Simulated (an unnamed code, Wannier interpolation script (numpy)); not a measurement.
# Strain and the Hall conductivities of LuSb, part 2 of 2

Aim: follow the Hall conductivities of LuSb as the cell is strained.

unnamed code; PBE, plane waves, spinors with spin–orbit coupling; Wannier interpolation.

So far, spin Hall conductivity: step 4 (interpolation on dense meshes) 45; step 7 (Berry-phase sums) 29.

## 8. The state with spin–orbit coupling, the unnamed code

Level of this step: PBE plane-wave DFT on spinors with spin-orbit coupling, PAW potentials (unnamed code).

The cell is changed (axial strain +0.080, counted from the unstrained cell), and the chain is run anew.

The cell differs from the one that the last finished run ended in (a 4.255 → 4.396 Å, b 4.255 → 4.396 Å, c 4.255 → 4.136 Å, α 60.0 → 61.9°, β 60.0 → 61.9°, γ 60.0 → 56.1°).

Input file input.yaml:

```yaml
crystal:
  lattice:
    - [0.0, 2.92459747, 3.28247732]
    - [2.92459747, 0.0, 3.28247732]
    - [2.92459747, 2.92459747, 0.0]
  atoms:
    - { symbol: Lu, position: [0.0, 0.0, 0.0] }
    - { symbol: Sb, position: [0.5, 0.5, 0.5] }
kpoints:
  mp_grid: { grid: [6, 6, 6] }
  band_path:
    path:
      - [0.0, 0.0, 0.0]
      - [0.0, 0.5, 0.5]
      - [0.25, 0.75, 0.5]
      - [0.0, 0.5, 0.0]
      - [0.0, 0.0, 0.0]
      - [0.5, 0.5, 0.0]
    npoints: 15
scf:
  occupations: { method: fermi_dirac, width: 0.05 }
  n_extra_bands: 20
  max_iter: 120
hamiltonian:
  xc: pbe
magnetization:
  noncollinear: true
  spin_orbit: true
output:
  write_bands: true
  eigenvalues: true
checkpoint:
  write: ck
```

Launch:

```
$ dft run input.yaml --threads 2 --pin off --max-ram 5120MiB --backend cpu --events-out ev --progress --plain --runs-dir out
```

Numbers of over 12 decimals in the logs are rounded to 6 here.

The program printed:

```text
[...]
Crystal: 2 atoms, lattice volume = 56.152 Å³
Basis set: ecut = 420 eV, 1087 PW (Γ)
Bands: 60, of which v1, the nominal top of the filled ones, is band 40 counted from 1 (39 counted from 0)
Symmetry: 16 space group operations + 16 with time reversal
[...]
k-points: 30 of 216
Projection manifold: j_resolved (fully-relativistic pseudo-atomic orbitals)
[...]
k-point 0: bands = [... 36 lower, 13.0801, 13.0801, 13.3893, 13.3893, 13.5810, 13.5810, 13.6030, 13.6030, ... 16 higher]
  k-point 1: bands = [... 36 lower, 11.7311, 11.7311, 12.0821, 12.0821, 13.8612, 13.8612, 14.0368, 14.0368, ... 16 higher]
  k-point 2: bands = [... 36 lower, 10.6818, 10.6818, 10.9957, 10.9957, 14.4263, 14.4263, 14.9177, 14.9177, ... 16 higher]
  k-point 29: bands = [... 36 lower, 11.5786, 11.5786, 11.9165, 11.9165, 12.2552, 12.2552, 14.4110, 14.4110, ... 16 higher]
[key lines of the parts left out:]
SCF converged after 10 iterations
Magnetization: |M| = 0.0000 μB,  M = (+0.0000, +0.0000, +0.0000) μB
Free energy (F): -21238.275470 eV
Fermi energy:    12.301729 eV
```

It took 25 s on 2 threads of Arm Neoverse V2, shared host; peak memory 0.59 GiB; 50 s of CPU time.

This step gave:

```yaml
fermi_energy: 12.30 eV
```

The run, held to time reversal, converged; its Fermi energy lies at 12.30 eV on this program's zero.

## 9. Wannier functions

The Wannier step is made anew for this run.

Trial orbitals: Lu 6s, Lu 6p, Lu 5d, Lu 4f, Sb 5s and Sb 5p (40 spinor functions). The windows are counted from the Fermi energy of the run before: outer to 26.9 eV above it, frozen to 3.0 eV.

input.yaml, the sections that differ from step 8:

```yaml
kpoints:
  mp_grid: { grid: [6, 6, 6] }
checkpoint:
  read: ck
output:
  wannier:
    kmesh: [4, 4, 4]
    projections:
      - { species: Lu, l: s, shell: 6 }
      - { species: Lu, l: p, shell: 6 }
      - { species: Lu, l: d, shell: 5 }
      - { species: Lu, l: f, shell: 4 }
      - { species: Sb, l: s, shell: 5 }
      - { species: Sb, l: p, shell: 5 }
    seedname: w
    disentanglement: { window: [1.79, 39.23], frozen_window: [1.79, 15.3] }
# crystal, scf, hamiltonian, magnetization: as in step 8
```

The program printed:

```text
[...]
Crystal: 2 atoms, lattice volume = 56.152 Å³
Basis set: ecut = 420 eV, 1087 PW (Γ)
Bands: 60, of which v1, the nominal top of the filled ones, is band 40 counted from 1 (39 counted from 0)
Symmetry: 16 space group operations + 16 with time reversal
[...]
k-points: 30 of 216
Projection manifold: j_resolved (fully-relativistic pseudo-atomic orbitals)
[...]
k-point 0: bands = [... 36 lower, 13.0801, 13.0801, 13.3893, 13.3893, 13.5810, 13.5810, 13.6030, 13.6030, ... 16 higher]
  k-point 1: bands = [... 36 lower, 11.7311, 11.7311, 12.0821, 12.0821, 13.8613, 13.8613, 14.0368, 14.0368, ... 16 higher]
  k-point 2: bands = [... 36 lower, 10.6818, 10.6818, 10.9957, 10.9957, 14.4263, 14.4263, 14.9177, 14.9177, ... 16 higher]
  k-point 29: bands = [... 36 lower, 11.5786, 11.5786, 11.9165, 11.9165, 12.2552, 12.2552, 14.4110, 14.4110, ... 16 higher]
[key lines of the parts left out:]
SCF converged after 2 iterations
Magnetization: |M| = 0.0000 μB,  M = (+0.0000, +0.0000, +0.0000) μB
Free energy (F): -21238.275470 eV
Fermi energy:    12.301733 eV
```

Wall time 53 s (2 threads); peak memory 0.98 GiB.

The run warns that some states missed the solver's threshold; the test on the path below shows whether that reached the model.

The run wrote the overlaps, projections and energies for the next step.

## 10. Interpolation on dense meshes

The script again builds its own model from the overlaps and sums it.

Input file berry.in:

```
seed = w
model = projections
fermi_energy = 12.30173
temperature = 300
threads = 2
electrons = 22
meshes = 16 16 16  28 28 28  44 44 44
reduce_mesh = true
outer_window = 1.79 38.44
frozen_window = 1.79 15.30
subspace_iterations = 15
spread_steps = 150
start = atomic
broadening = 0.05
bands_file = bands.tsv
path = 0 0 0  0 0.5 0.5  0.25 0.75 0.5  0 0.5 0  0 0 0  0.5 0.5 -0
check_window = 1.5
```

Launch:

```
$ python berry.py berry.in
```

The program printed:

```text
Wannier interpolation of Berry-phase quantities

 bands 96, functions 40, k-points 64 (4 4 4), neighbours 10
 states in the outer window: 70 to 76; frozen: 22 to 32
 subspace: Omega_I = 33.9200 A^2 after 15 iterations; least singular value of the projections 1.37e-01; spread descent 150 steps; share on the trial orbitals 0.9898
 total spread 42.8434 A^2
   n      centre (A)                     spread (A^2)
   1    0.5752   -0.5787   -0.7186     1.6310
   2   -0.5882    0.5989    0.6683     1.6185
   3    0.5765   -0.5789    0.7162     1.6278
   4   -0.5539    0.5728   -0.7687     1.6354
   5   -0.6821   -0.4356   -0.7776     1.6325
   6    0.6636    0.5715    0.6567     1.6262
[...]
sums are averaged over 32 operations of the point group (16 with time reversal)
 Fermi level of the model for 22 electrons at 300 K: 12.4295 eV (+128 meV from the typed one)

 bands on the path within 1.5 eV of the Fermi level: miss against the run's own, r.m.s. 41.9 meV, largest 183 meV (651 levels)
 model ready after 26 s

 anomalous Hall conductivity at the Fermi level (S/cm)
   mesh            T = 0: yz          zx          xy    |  T: yz          zx          xy       seconds   points summed
   16   16   16          0.0         0.0         0.0  |         0.0         0.0         0.0       7.0      4096
   28   28   28          0.0         0.0         0.0  |         0.0         0.0         0.0       4.4      2560
   44   44   44          0.0         0.0         0.0  |         0.0         0.0         0.0      13.2      8064
 mesh 16 16 16: spin Hall z:xy x:yz y:zx    -412.4      86.2      37.9; orbital      -6.6    -477.9    -359.9; Nernst   0.000   0.000   0.000
 mesh 28 28 28: spin Hall z:xy x:yz y:zx    -473.7      79.3      28.9; orbital      90.0    -483.6    -367.0; Nernst   0.000   0.000   0.000
 mesh 44 44 44: spin Hall z:xy x:yz y:zx    -437.9      76.9      33.5; orbital      20.9    -480.9    -364.8; Nernst   0.000   0.000   0.000
 largest part removed by the averaging on the shifted mesh 16 16 16 (noise of model and mesh): ahc 4, shc 20, ohc 65

 at the Fermi level, T = 300 K: states below 22.000, density of states 0.287 /eV a cell
[...]
plasma energies xx yy zz (eV):    2.661    2.661    2.123
[...]
spin Hall conductivity ((hbar/e) S/cm); rows current, columns field
   x         0.0        0.0        0.0
             0.0        0.0       76.9
             0.0      -33.5        0.0
   y         0.0        0.0      -76.9
             0.0        0.0        0.0
            33.5        0.0        0.0
   z         0.0     -437.9        0.0
           437.9        0.0        0.0
             0.0        0.0        0.0
 orbital (atom-centred) Hall conductivity ((hbar/e) S/cm); rows current, columns field
   x         0.0        0.0        0.0
             0.0        0.0     -480.9
             0.0      364.8        0.0
   y         0.0        0.0      480.9
             0.0        0.0        0.0
          -364.8        0.0        0.0
   z         0.0       20.9        0.0
           -20.9        0.0        0.0
             0.0        0.0        0.0
[...]
done after 51 s
```

Run time: 51 s. Hardware: 2 threads; peak memory 0.49 GiB; 78 s of CPU time.

Counting electrons on the dense mesh moves the Fermi energy by +128 meV from the typed one; the mesh and smearing of the self-consistent run and the miss of the model all enter. All sums of the script use the moved value.

The model follows the run's bands within 1.5 eV of the Fermi energy to 42 meV r.m.s. and 183 meV at worst, inside the 50 and 400 meV that were set as limits.

On the meshes from coarse to fine the spin Hall component z:xy at 300 K reads -412, -474 and -438 (hbar/e) S/cm. The last step changes it by about 8 %.

## 11. Trends

```tsv
run	spin Hall conductivity ((hbar/e) S/cm)	miss along the path near the Fermi energy, r.m.s. (eV)	core-minutes
unstrained	45	0.0418	3.3
volume strain -0.030	29	0.0417	3.3
axial strain +0.080	-438	0.0419	4.3
```

The runs together, line z:xy. Table of spin Hall conductivity, z:xy by shift of the Fermi energy, zero at the neutral filling; values in (hbar/e) S/cm:

```tsv
shift of the Fermi energy (eV)	unstrained	volume strain -0.030	axial strain +0.080
-1.50	249	246	399
-1.40	222	215	382
-1.30	186	173	357
-1.20	151	130	319
-1.10	124	98.4	271
-1.00	104	73.6	208
-0.90	92.9	58.1	119
-0.80	96	54.4	25.5
-0.65	150	103	-91.5
-0.55	172	161	-180
-0.45	155	116	-288
-0.35	126	91.2	-376
-0.25	101	73	-462
-0.15	77.4	55.5	-506
-0.05	54.8	38	-461
0.00	44.7	28.8	-438
0.05	33.5	20.8	-425
0.15	12.5	1.5	-410
0.25	-6.6	-15	-411
0.35	-21.8	-30.1	-438
0.45	-37.8	-43.8	-458
0.55	-50.4	-53.9	-474
0.65	-60.9	-65.9	-433
0.80	-78	-82.2	-386
0.90	-92.9	-91.6	-345
1.00	-105	-110	-294
1.10	-118	-132	-234
1.20	-149	-158	-183
1.30	-176	-177	-162
1.40	-195	-188	-168
1.50	-223	-212	-193
```

The three components z:xy, x:yz and y:zx, in (ħ/e) S/cm:

```tsv
run	z:xy	x:yz	y:zx
unstrained	45	45	45
volume strain -0.030	29	29	29
axial strain +0.080	-438	77	34
```

## 12. Outcome

```yaml
spin_hall_conductivity_z_xy_unstrained: 45 (hbar/e) S/cm
spin_hall_conductivity_z_xy_volume_strain_minus_0p030: 29 (hbar/e) S/cm
spin_hall_conductivity_z_xy_axial_strain_plus_0p080: -438 (hbar/e) S/cm
```

In words: The component that moves most, z:xy, spans -438 to 45 (ħ/e) S/cm over the 3 runs whose values stand. Atoms moved with the cell and were not relaxed. The key l_leaves_out is set in some of the runs alone, so the orbital Hall values in their logs rest on different operators. Axial strain changes the main axis by the stated share at fixed volume. Only the intrinsic part is computed; wherever there are carriers, scattering adds side-jump and skew parts of either sign. The cell comes from a database of computed structures and need not be a phase that has been made.

[Logs and program files are shortened in this print: banners, set-up blocks, solver, clock and traceback lines can be left out without a mark of their own.]

[Logs are printed without paths, hosts, clocks, repeated set-up lines and the standing remarks that a program may print on its own settings, such as how far it seeks lower states.]

[Hosts, paths, dates, database ids (printed as entryN), source tags and the programs' standing remarks are cut or masked in the printed files.]

[Where a cell is said to come from a database of computed structures, the database is the Materials Project.]

[Lattice constants of own cells that a recipe calls measured were typed without a cited source.]
